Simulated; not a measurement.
# MgO (Periclase): pressure against volume, fitted and tested on a withheld row

The database entry behind the starting cell differs from later determinations by our own check (about 0.1 % long), so it need not match the best structure at ambient conditions.

System: MgO (Periclase), 1 Mg and 1 O in the cell, space group Fm-3m. From the study “MgO (Periclase, Fm-3m): a volume series of phonon spectra”.

Method: DFT LDA, scalar-relativistic, plane waves, PAW; PAW set soft_1. Settings shared by all rows: cutoff 420 eV, 12×12×12 k-mesh, fixed occupations, search for lower states off, PAW set soft 1.

Each row is one run; the cell is scaled evenly and the fractional positions agree within 0.0002.

Computed values, one withheld (times on 8 threads of Arm Neoverse V2, shared host):

```
volume (Å³/atom)  pressure (GPa)    time
           8.733            5.57  0.29 s
          8.8681            2.67  0.32 s
          9.1382           -2.49   0.4 s
          9.2732               ?  0.34 s
          9.4533           -7.60  0.32 s
```

Q: What pressure should the row at volume = 9.2732 Å³/atom hold? Fit a suitable law to the other rows.

**Law.** The bulk modulus is B = −dP/d ln V, and it changes with volume, so the pressure is fitted as a parabola in u = ln(V/9.1382). In symbols, P = c0 + c1 u + c2 u², with pressure in GPa.

**Fit.** Least squares on 4 rows gives c0 = -2.4956, c1 = -162.163 and c2 = 343.262.

```
volume (Å³/atom)          u  computed     fit  computed − fit
           8.733  -0.045354      5.57   5.565           0.005
          8.8681  -0.030003      2.67   2.679          -0.009
          9.1382          0     -2.49  -2.496           0.006
          9.4533     0.0339     -7.60  -7.599          -0.001
```

At V = 9.1382, where u = 0, the slope gives B = −dP/d ln V = 162 GPa. The fit crosses zero pressure at u = -0.0149, V = 9.003 Å³/atom.

**Prediction.** At volume = 9.2732 Å³/atom, u = 0.014665, so the law predicts -4.800 GPa. The computed value is -4.79 GPa, 0.010 above the prediction (0.2 % of it). The row lies between fitted rows, so this is an interpolation.

[Logs are printed without paths, hosts, clocks, repeated set-up lines and the standing remarks that a program may print on its own settings, such as how far it seeks lower states.]

[Hosts, paths, dates, database ids (printed as entryN), source tags and the programs' standing remarks are cut or masked in the printed files.]

[A step with changed settings may run another functional than the one named; its input shows which.]
